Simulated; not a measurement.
# YOs2 (P6_3/mmc): electron–phonon coupling and resistivity

The plan: relax YOs2 (P6_3/mmc), check its phonons, and, if the lattice is stable, compute its Eliashberg function and ρ(T).

Calculated with an electronic-structure code; DFT PBEsol, scalar-relativistic, plane waves, PAW; PAW set soft_1.

**What experiment says.**

For YOs2 (arc-melted polycrystal), “Superconductivity in a breathing kagome metals ROs2 (R = Sc, Y, Lu)” (2023, pmc:10550963) gives, by low-temperature heat capacity in field: Sommerfeld coefficient γ (electronic specific heat coefficient per formula unit) 11.1 ± 0.1 mJ/(mol K²).

### Step 1. Set-up

It takes space group P6_3/mmc (No. 194, hexagonal). Conventional cell: a = 5.278 Å, b = 5.278 Å, c = 8.931 Å, α = 90.00°, β = 90.00°, γ = 120.00°. Nearest to Y lie 12 Os at 3.10 to 3.18 Å and 4 Y at 3.26 to 3.29 Å. Nearest to Os lie 6 Os at 2.57 to 2.73 Å and 6 Y at 3.11 to 3.18 Å. Nearest to Os lie 6 Os at 2.73 Å and 6 Y at 3.10 Å. Farther neighbours are not listed.

Structure file:

```
Y Os
1.0
     5.27753    0.00000    0.00000
    -2.63876    4.57048    0.00000
     0.00000    0.00000    8.93129
Y Os
4 8
Direct
  0.33333 0.66667 0.43435
  0.66667 0.33333 0.56565
  0.66667 0.33333 0.93435
  0.33333 0.66667 0.06565
  0.17121 0.34242 0.75000
  0.17121 0.82879 0.75000
  0.34242 0.17121 0.25000
  0.82879 0.65758 0.25000
  0.65758 0.82879 0.75000
  0.00000 0.00000 0.00000
  0.82879 0.17121 0.25000
  0.00000 0.00000 0.50000
```

### Step 2. Relaxation

Lattice constant and positions set the bands and the force constants, so the cell is relaxed first.

The input, input.yaml:

```yaml
crystal:
  lattice:
    - [5.2775299835, 0.0, 0.0]
    - [-2.6387649918, 4.570475035, 0.0]
    - [0.0, 0.0, 8.9312915]
  atoms:
    - { symbol: "Y", position: [0.33333333, 0.66666667, 0.43434908] }
    - { symbol: "Y", position: [0.66666667, 0.33333333, 0.56565092] }
    - { symbol: "Y", position: [0.66666667, 0.33333333, 0.93434908] }
    - { symbol: "Y", position: [0.33333333, 0.66666667, 0.06565092] }
    - { symbol: Os, position: [0.17121049, 0.34242098, 0.75] }
    - { symbol: Os, position: [0.17121049, 0.82878951, 0.75] }
    - { symbol: Os, position: [0.34242098, 0.17121049, 0.25] }
    - { symbol: Os, position: [0.82878951, 0.65757902, 0.25] }
    - { symbol: Os, position: [0.65757902, 0.82878951, 0.75] }
    - { symbol: Os, position: [0.0, 0.0, 0.0] }
    - { symbol: Os, position: [0.82878951, 0.17121049, 0.25] }
    - { symbol: Os, position: [0.0, 0.0, 0.5] }
kpoints:
  mp_grid: { grid: [6, 6, 4] }
hamiltonian:
  xc: pbesol
  pseudopotentials: { kind: paw, paw: { folder: soft_1 }, xc_functional: pbe }
scf:
  occupations: { method: gaussian, width: 0.1 }
output:
  forces: true
  stress: true
  eigenvalues: true
relax:
  adjacent_minimum: "off"
  f_tol: 0.005
  max_steps: 80
  cell: { stress_tol: 0.05 }
```

Launch:

```console
$ dft run input.yaml --threads 8 --pin off --max-ram 20480MiB --backend cpu --events-out ev --progress --plain --runs-dir out
```

Numbers of over 12 decimals in the logs are rounded to 6 here.

The log of the run:

```text
Engine: dft, aarch64-unknown-linux-gnu
Pseudopotentials: kind: paw
Pseudopotential: Y, paw, valence charge 11, recommended cutoff 420 eV (normal), soft_1/Y.paw
Pseudopotential: Os, paw, valence charge 16, recommended cutoff 420 eV (normal), soft_1/Os.paw
Functional definition: PBEsol
  exchange = pbesol_x
  correlation = pbesol_c
Crystal: 12 atoms, lattice volume = 215.430 Å³
Basis set: ecut = 420 eV, 4211 PW (Γ), exchange–correlation on 72×72×120 points (8 copies of the dense FFT grid, shifted against one another)
Bands: 104, of which v1, the nominal top of the filled ones, is band 86 counted from 1 (85 counted from 0)
Symmetry: 24 space group operations
Space group: P63/mmc (ITA 194), of the structure as read, at distance tolerance 6.0e-5 Å
k-points: 21 of 144
Non-local potential: Y, projectors of the file, l = 0: 3, l = 1: 2, l = 2: 2, l = 3: 1
Non-local potential: Os, projectors of the file, l = 0: 3, l = 1: 2, l = 2: 2, l = 3: 1
PAW form: soft (Blöchl's): semilocal exchange-correlation on the pseudo side does not see the compensation charge
PAW frozen core: Y, regenerated for the run's functional, and the local potential with it (the file was generated under x = pbe(κ = 0.804, μ = 0.219515), c = pbe(β = 0.066725))
PAW frozen core: Os, regenerated for the run's functional, and the local potential with it (the file was generated under x = pbe(κ = 0.804, μ = 0.219515), c = pbe(β = 0.066725))
PAW one-centre angular grid: Y, 590 points (default); XC on 64 Gauss nodes
PAW one-centre angular grid: Os, 590 points (default); XC on 64 Gauss nodes
Initial density: superposition of atomic densities (chi_scale 0.1, normalization cell, long waves kept (reshape's long-wave potential 0.00 eV rms))
Initial wavefunctions: pseudopotential atomic-orbital guess
Functional: x = pbesol(κ = 0.804, μ = 0.123457), c = pbesol(β = 0.046)
SCF iter   1: F=—  HF=-105215.043813 eV  |F-HF|=—  |Δ(HF+E_count)|=         —  Δρ=1.30e-1  dr2=8.92e1  ethr=3.10e-3  ⟨swp⟩=4.6  Hψ=6956  notcnv=0
preconditioner: auto → Kerker (q_TF=auto, 2.628 Å⁻¹)  [metal: Δε(μ)=0.007 eV  Ē_g=9.782 eV  σ=0.100 eV  W_gap=0.04  n_scr=66 (ndim 8)  ℏωp=25.3 eV  f_vac=0.000  D(μ)=17.68/eV (n_scr^D=208)]
SCF iter   2: F=—  HF=-105205.401619 eV  |F-HF|=—  |Δ(HF+E_count)|=    9.64e0  Δρ=6.24e-2  dr2=2.17e1  ethr=3.10e-3  ⟨swp⟩=2.5  Hψ=3514  notcnv=0  defer=174
SCF iter   3: F=—  HF=-105202.350585 eV  |F-HF|=—  |Δ(HF+E_count)|=    3.05e0  Δρ=1.06e-2  dr2=5.38e-1  ethr=3.10e-3  ⟨swp⟩=3.0  Hψ=3609  notcnv=0  defer=174
SCF iter   4: F=—  HF=-105202.235521 eV  |F-HF|=—  |Δ(HF+E_count)|=   1.15e-1  Δρ=2.42e-3  dr2=9.64e-3  ethr=3.13e-4  ⟨swp⟩=2.7  Hψ=3651  notcnv=0  defer=174
SCF iter   5: F=—  HF=-105202.234509 eV  |F-HF|=—  |Δ(HF+E_count)|=   1.01e-3  Δρ=7.03e-4  dr2=1.46e-3  ethr=5.61e-6  ⟨swp⟩=2.3  Hψ=2816  notcnv=0  defer=174
SCF iter   6: F=—  HF=-105202.234230 eV  |F-HF|=—  |Δ(HF+E_count)|=   2.78e-4  Δρ=1.33e-4  dr2=4.24e-5  ethr=8.49e-7  ⟨swp⟩=2.0  Hψ=3056  notcnv=0  defer=174
SCF iter   7: F=—  HF=-105202.234403 eV  |F-HF|=—  |Δ(HF+E_count)|=   1.72e-4  Δρ=2.00e-5  dr2=2.07e-6  ethr=2.47e-8  ⟨swp⟩=2.0  Hψ=3220  notcnv=0  defer=174
SCF iter   8: F=—  HF=-105202.234402 eV  |F-HF|=—  |Δ(HF+E_count)|=   4.22e-7  Δρ=5.67e-6  dr2=1.71e-7  ethr=1.20e-9  ⟨swp⟩=2.0  Hψ=2672  notcnv=0  defer=174
SCF iter   9: F=-105202.234402 eV  HF=-105202.234402 eV  |F-HF|=7.07e-9  |Δ(HF+E_count)|=   3.13e-8  Δρ=1.52e-6  dr2=1.04e-8  ethr=5.81e-11  ⟨swp⟩=11.8  Hψ=8704  notcnv=0
SCF 1 converged in 9 iterations: F = -105202.234402 eV  dr2 = 1.04e-8
  greatest PAW one-centre occupation: 1.000 electrons in one spin orbital (limit 2), on the Os atom at site 10 (counted from 0), in its partial waves of l = 0
relax step   1: F+E_penalty+E_count = -105202.23440215 eV  Δ(F+E_penalty+E_count) = +0.000e0 eV  max|allowed force component| = 6.066e-2 eV/Å  Δτ_max = 0.0000 Å  P = -5.047 GPa  Ω = 215.430 Å³  (9 SCF iters, dr2 threshold 1.00e-7 eV, accepted)
Crystal: 12 atoms, lattice volume = 199.143 Å³
Basis set: ecut = 420 eV, 3899 PW (Γ), exchange–correlation on 72×72×120 points (8 copies of the dense FFT grid, shifted against one another)
Initial density: handed on by an earlier stage of this run
Initial wavefunctions: those handed on with the density
iter 1 solved again at ethr=2.70e-4 eV; its pass at ethr=3.10e-3 eV (dr2=4.65e-1 eV) is discarded
SCF iter   1: F=—  HF=-105201.913215 eV  |F-HF|=—  |Δ(HF+E_count)|=         —  Δρ=9.34e-3  dr2=4.67e-1  ethr=2.70e-4  ⟨swp⟩=1.0  Hψ=9407  notcnv=0
preconditioner: auto → Kerker (q_TF=auto, 2.662 Å⁻¹)  [metal: Δε(μ)=0.027 eV  Ē_g=9.706 eV  σ=0.100 eV  W_gap=0.15  n_scr=66 (ndim 8)  ℏωp=26.3 eV  f_vac=0.000  D(μ)=11.12/eV (n_scr^D=110)]
SCF iter   2: F=—  HF=-105201.863081 eV  |F-HF|=—  |Δ(HF+E_count)|=   5.01e-2  Δρ=4.95e-3  dr2=1.47e-1  ethr=2.70e-4  ⟨swp⟩=1.0  Hψ=2184  notcnv=0
SCF iter   3: F=—  HF=-105201.839735 eV  |F-HF|=—  |Δ(HF+E_count)|=   2.33e-2  Δρ=8.40e-4  dr2=2.64e-3  ethr=8.57e-5  ⟨swp⟩=2.0  Hψ=2806  notcnv=0
SCF iter   4: F=—  HF=-105201.839066 eV  |F-HF|=—  |Δ(HF+E_count)|=   6.69e-4  Δρ=1.40e-4  dr2=3.18e-5  ethr=1.53e-6  ⟨swp⟩=2.0  Hψ=2982  notcnv=0
SCF iter   5: F=—  HF=-105201.839269 eV  |F-HF|=—  |Δ(HF+E_count)|=   2.04e-4  Δρ=2.98e-5  dr2=1.75e-6  ethr=1.85e-8  ⟨swp⟩=2.2  Hψ=3024  notcnv=0
SCF iter   6: F=-105201.839269 eV  HF=-105201.839269 eV  |F-HF|=2.45e-8  |Δ(HF+E_count)|=   4.21e-7  Δρ=5.28e-6  dr2=5.33e-8  ethr=6.98e-10  ⟨swp⟩=6.6  Hψ=8207  notcnv=0
SCF 2 converged in 6 iterations: F = -105201.839269 eV  dr2 = 5.33e-8
relax step   2: F+E_penalty+E_count = -105201.83926904 eV  Δ(F+E_penalty+E_count) = +3.951e-1 eV  max|allowed force component| = 1.963e-1 eV/Å  Δτ_max = 0.0069 Å  P = +14.247 GPa  Ω = 199.143 Å³  energy of the carried Pulay correction = +5.812e-3 eV  (6 SCF iters, dr2 threshold 1.20e-6 eV, rejected (line search))
Crystal: 12 atoms, lattice volume = 210.915 Å³
Basis set: ecut = 420 eV, 4139 PW (Γ), exchange–correlation on 72×72×120 points (8 copies of the dense FFT grid, shifted against one another)
iter 1 solved again at ethr=1.52e-4 eV; its pass at ethr=3.10e-3 eV (dr2=2.62e-1 eV) is discarded
SCF iter   1: F=—  HF=-105202.358184 eV  |F-HF|=—  |Δ(HF+E_count)|=         —  Δρ=6.73e-3  dr2=2.62e-1  ethr=1.52e-4  ⟨swp⟩=1.1  Hψ=11008  notcnv=0
preconditioner: auto → Kerker (q_TF=auto, 2.637 Å⁻¹)  [metal: Δε(μ)=0.060 eV  Ē_g=9.447 eV  σ=0.100 eV  W_gap=0.32  n_scr=66 (ndim 8)  ℏωp=25.6 eV  f_vac=0.000  D(μ)=10.95/eV (n_scr^D=98)]
[...]
SCF 3 converged in 9 iterations: F = -105202.316122 eV  dr2 = 8.78e-12
relax step   3: F+E_penalty+E_count = -105202.31612207 eV  Δ(F+E_penalty+E_count) = -8.172e-2 eV  max|allowed force component| = 1.518e-2 eV/Å  Δτ_max = 0.0032 Å  P = -0.496 GPa  Ω = 210.915 Å³  energy of the carried Pulay correction = +1.567e-3 eV  (9 SCF iters, accepted)
[...]
relax step   4: F+E_penalty+E_count = -105202.31706328 eV  Δ(F+E_penalty+E_count) = -9.412e-4 eV  max|allowed force component| = 5.020e-3 eV/Å  Δτ_max = 0.0006 Å  P = +0.029 GPa  Ω = 210.426 Å³  energy of the carried Pulay correction = +1.738e-3 eV  (6 SCF iters, dr2 threshold 8.29e-7 eV, accepted)
[...]
relax step   5: F+E_penalty+E_count = -105202.31706103 eV  Δ(F+E_penalty+E_count) = +2.253e-6 eV  max|allowed force component| = 7.345e-3 eV/Å  Δτ_max = 0.0008 Å  P = -0.001 GPa  Ω = 210.448 Å³  energy of the carried Pulay correction = +1.731e-3 eV  (6 SCF iters, dr2 threshold 1.57e-9 eV, accepted)
[...]
relax step   6: F+E_penalty+E_count = -105202.31706819 eV  Δ(F+E_penalty+E_count) = -7.164e-6 eV  max|allowed force component| = 8.096e-4 eV/Å  Δτ_max = 0.0003 Å  P = +0.000 GPa  Ω = 210.449 Å³  energy of the carried Pulay correction = +1.730e-3 eV  (6 SCF iters, dr2 threshold 3.37e-9 eV, accepted)
Initial wavefunctions: pseudopotential atomic-orbital guess (no wavefunctions were taken with the density)
iter 1 solved again at ethr=1.33e-7 eV; its pass at ethr=3.10e-3 eV (dr2=2.29e-4 eV) is discarded
SCF iter   1: F=—  HF=-105202.315065 eV  |F-HF|=—  |Δ(HF+E_count)|=         —  Δρ=4.43e-5  dr2=7.85e-7  ethr=1.33e-7  ⟨swp⟩=3.4  Hψ=12403  notcnv=0
preconditioner: auto → Kerker (q_TF=auto, 2.638 Å⁻¹)  [metal: Δε(μ)=0.055 eV  Ē_g=9.466 eV  σ=0.100 eV  W_gap=0.29  n_scr=66 (ndim 8)  ℏωp=25.6 eV  f_vac=0.000  D(μ)=11.25/eV (n_scr^D=98)]
SCF iter   2: F=—  HF=-105202.315275 eV  |F-HF|=—  |Δ(HF+E_count)|=   2.11e-4  Δρ=2.33e-5  dr2=1.94e-7  ethr=4.56e-10  ⟨swp⟩=2.4  Hψ=3962  notcnv=0
SCF iter   3: F=—  HF=-105202.315275 eV  |F-HF|=—  |Δ(HF+E_count)|=   6.94e-8  Δρ=1.57e-6  dr2=1.06e-9  ethr=1.13e-10  ⟨swp⟩=2.8  Hψ=3741  notcnv=0
iter 4 did not close the SCF: its close was put off for the readings that it lacked (scf_convergence_deferred on its scf_iter line)
SCF iter   4: F=-105202.315275 eV  HF=-105202.315275 eV  |F-HF|=2.91e-11  |Δ(HF+E_count)|=  7.28e-10  Δρ=1.69e-7  dr2=2.99e-11  ethr=1.00e-12  ⟨swp⟩=1.4  Hψ=2624  notcnv=0
iter 5 did not close the SCF: its close was put off for the readings that it lacked (scf_convergence_deferred on its scf_iter line)
SCF iter   5: F=-105202.315275 eV  HF=-105202.315275 eV  |F-HF|=1.46e-11  |Δ(HF+E_count)|=  2.91e-11  Δρ=3.72e-8  dr2=3.10e-12  ethr=1.00e-12  ⟨swp⟩=1.0  Hψ=2184  notcnv=0
iter 6 did not close the SCF: its close was put off for the readings that it lacked (scf_convergence_deferred on its scf_iter line)
SCF iter   6: F=-105202.315275 eV  HF=-105202.315275 eV  |F-HF|=0.00e0  |Δ(HF+E_count)|=    0.00e0  Δρ=8.30e-9  dr2=3.01e-13  ethr=1.00e-12  ⟨swp⟩=1.0  Hψ=2184  notcnv=0
iter 7 did not close the SCF: its close was put off for the readings that it lacked (scf_convergence_deferred on its scf_iter line)
SCF iter   7: F=-105202.315275 eV  HF=-105202.315275 eV  |F-HF|=5.82e-11  |Δ(HF+E_count)|=  2.91e-11  Δρ=1.91e-9  dr2=1.59e-14  ethr=1.00e-12  ⟨swp⟩=1.0  Hψ=2184  notcnv=0
SCF iter   8: F=-105202.315275 eV  HF=-105202.315275 eV  |F-HF|=2.91e-11  |Δ(HF+E_count)|=  7.28e-11  Δρ=3.23e-10  dr2=2.38e-16  ethr=1.00e-12  ⟨swp⟩=1.0  Hψ=4452  notcnv=0
SCF 7 converged in 8 iterations: F = -105202.315275 eV  dr2 = 2.38e-16
relax step   7: F+E_penalty+E_count = -105202.31527537 eV  Δ(F+E_penalty+E_count) = +1.793e-3 eV  max|allowed force component| = 8.620e-4 eV/Å  Δτ_max = 0.0000 Å  P = +0.004 GPa  Ω = 210.449 Å³  stress off target by 6.56e-3 GPa  SCF on the basis re-selected at this cell (its energy is not comparable with the rows above)  (8 SCF iters)
basis re-selected at this cell: Δ(F+E_penalty+E_count) = +1.793e-3 eV, ΔP = +0.004 GPa vs the last step (what re-selecting the basis moved, of the pressure what is left beyond the Pulay correction that the steps carried, after the strain that the cell walked since its last selection, with what the two solves' SCF thresholds leave and, on support functions, any second-order correction that the steps lacked; it is no m [...]
SCF converged after 8 iterations
Free energy (F): -105202.315275 eV
Harris-Foulkes:  -105202.315275 eV  (|F-HF|=2.91e-11)
Internal energy: -105202.259041 eV  (E = F + TS)
E sigma→0 (E₀):  -105202.287158 eV
Entropy (-TS):   -0.056234 eV (-4.686 meV/atom)
Fermi energy:    19.391135 eV
--- Per-component energies (eV) ---
  E_band       = -1310.350644
  E_kinetic    = 5206.797032
  E_local      = -12095.157879  (includes V_loc(G=0)·N_el)
  E_nonlocal   = 1713.959072
  E_hartree    = 4415.693994
  E_xc         = -2573.302000
  E_vxc        = -2792.507616  (∫ρ·V_xc dr)
  E_paw        = -82374.615719  (= ΣΔE_a)
  E_vpaw       = -2174.832957  (= ΣTr[D̂ρ^β])
  E_aug_tail   = 0.003717  (compensation charges beyond the density's cutoff)
  E_ewald      = -19498.216333
  E_core_change = 2.579075  (= ΣΔE_core)
  E_smearing   = -0.056234  (= −TS)
  E_closure    = 0.000000  (closes the sum)
  Σ components = -105202.315275   (vs F -105202.315275, Δ=0.00e0)
--- Forces (eV/Å), atoms counted from 1 ---
  atom   1  Y     -0.00000000     0.00000000     0.00020923
  atom   2  Y      0.00000000    -0.00000000    -0.00020923
  atom   3  Y      0.00000000    -0.00000000     0.00020923
  atom   4  Y     -0.00000000     0.00000000    -0.00020923
  atom   5  Os    -0.00000000     0.00086197     0.00000000
  atom   6  Os     0.00074649    -0.00043099     0.00000000
  atom   7  Os     0.00074649     0.00043099     0.00000000
  atom   8  Os     0.00000000    -0.00086197     0.00000000
  atom   9  Os    -0.00074649    -0.00043099     0.00000000
  atom  10  Os    -0.00000000    -0.00000000     0.00000000
  atom  11  Os    -0.00074649     0.00043099     0.00000000
  atom  12  Os    -0.00000000     0.00000000     0.00000000
  max |Σ_I F_I| component: 8.57e-18 eV/Å
--- Stress (GPa, compression-positive) ---
        0.006563      -0.000000       0.000000
       -0.000000       0.006563       0.000000
        0.000000       0.000000      -0.000594
  P = ⅓ Tr σ = 0.0042 GPa (0.042 kbar)
--- Band table (eV; the first three rows and the last of 21) ---
  k-point 0: bands = [... 82 lower, 19.4232, 19.4412, 19.4458, 19.5475, 19.5475, 19.5845, 19.8255, 20.0071, ... 14 higher]
  k-point 1: bands = [... 82 lower, 19.4234, 19.4234, 19.4616, 19.5629, 19.7403, 19.7403, 19.8812, 19.8812, ... 14 higher]
  k-point 2: bands = [... 82 lower, 19.4246, 19.4246, 19.5116, 19.5116, 19.7799, 19.7799, 19.7799, 19.7799, ... 14 higher]
  k-point 20: bands = [... 82 lower, 18.4429, 18.4429, 18.5140, 18.5140, 19.1166, 19.1166, 19.5879, 19.5879, ... 14 higher]
--- Relaxed structure (6 steps of the walk, 5 accepted, 1 SCFs on fresh bases) ---
  F+E_penalty+E_count = -105202.31527537 eV   max|allowed force component| = 8.620e-4 eV/Å   (the final SCF, on the basis selected at the relaxed cell)
  cell:  # Å, volume = 210.4494 Å³
    - [5.241821, 2.8672330400708035e-11, 0.0]
    - [-2.620910, 4.539550, 0.0]
    - [0.0, 0.0, 8.844079]
  atoms:
    - { symbol: Y, position: [0.333333, 0.666667, 0.434700] }
    - { symbol: Y, position: [0.666667, 0.333333, 0.565300] }
    - { symbol: Y, position: [0.666667, 0.333333, 0.934700] }
    - { symbol: Y, position: [0.333333, 0.666667, 0.065300] }
    - { symbol: Os, position: [0.170969, 0.341938, 0.75] }
    - { symbol: Os, position: [0.170969, 0.829031, 0.75] }
    - { symbol: Os, position: [0.341938, 0.170969, 0.25] }
    - { symbol: Os, position: [0.829031, 0.658062, 0.25] }
    - { symbol: Os, position: [0.658062, 0.829031, 0.75] }
    - { symbol: Os, position: [0, 0, 0.0] }
    - { symbol: Os, position: [0.829031, 0.170969, 0.25] }
    - { symbol: Os, position: [0, 0, 0.5] }
```

Wall time 24 s (8 threads of Arm Neoverse V2, shared host); peak memory 1.3 GiB.

Relaxation path:

| step | energy less that of the first step (eV) | largest force component (eV/Å) | pressure (GPa) | volume (Å³) |
| --- | --- | --- | --- | --- |
| 1 | 0.0000 | 0.0607 | -5.05 | 215.43 |
| 2 | 0.3951 | 0.1963 | 14.25 | 199.14 |
| 3 | -0.0817 | 0.0152 | -0.50 | 210.91 |
| 4 | -0.0827 | 0.0050 | 0.03 | 210.43 |
| 5 | -0.0827 | 0.0073 | 0.00 | 210.45 |
| 6 | -0.0827 | 0.0008 | 0.00 | 210.45 |
| 7* | -0.0809 | 0.0009 | 0.00 | 210.45 |

Relaxation steps marked * repeat the geometry before them on a plane-wave basis chosen anew for their cell, so energy and pressure can jump there. Relaxation step 2 was tried and not accepted.

The run keeps the 24 symmetry operations that it works with, so distortions that break them were not tested.

| conventional cell, symmetrised | before | after | change |
| --- | --- | --- | --- |
| a (Å) | 5.278 | 5.242 | -0.7 % |
| b (Å) | 5.278 | 5.242 | -0.7 % |
| c (Å) | 8.931 | 8.844 | -1.0 % |
| volume (Å³/atom) | 17.95 | 17.54 | -2.3 % |

Final coordinates:

```
Y Os
1.0
     5.24182    0.00000    0.00000
    -2.62091    4.53955    0.00000
     0.00000    0.00000    8.84408
Y Os
4 8
Direct
  0.33333 0.66667 0.43470
  0.66667 0.33333 0.56530
  0.66667 0.33333 0.93470
  0.33333 0.66667 0.06530
  0.17097 0.34194 0.75000
  0.17097 0.82903 0.75000
  0.34194 0.17097 0.25000
  0.82903 0.65806 0.25000
  0.65806 0.82903 0.75000
  0.00000 0.00000 0.00000
  0.82903 0.17097 0.25000
  0.00000 0.00000 0.50000
```

Numbers from this step:

| Quantity | Value |
| --- | --- |
| pressure | 0.004177 GPa |
| volume per atom | 17.54 Å³/atom |
| metallic on mesh | yes |
| gap on the k-mesh | 0 eV |

The largest force is now 8.6e-4 eV/Å and the largest stress component 0.0066 GPa.

[end of part 1 of 4]

[Logs are printed without paths, hosts, clocks, repeated set-up lines and the standing remarks that a program may print on its own settings, such as how far it seeks lower states.]

[Hosts, paths, dates, database ids (printed as entryN), source tags and the programs' standing remarks are cut or masked in the printed files.]
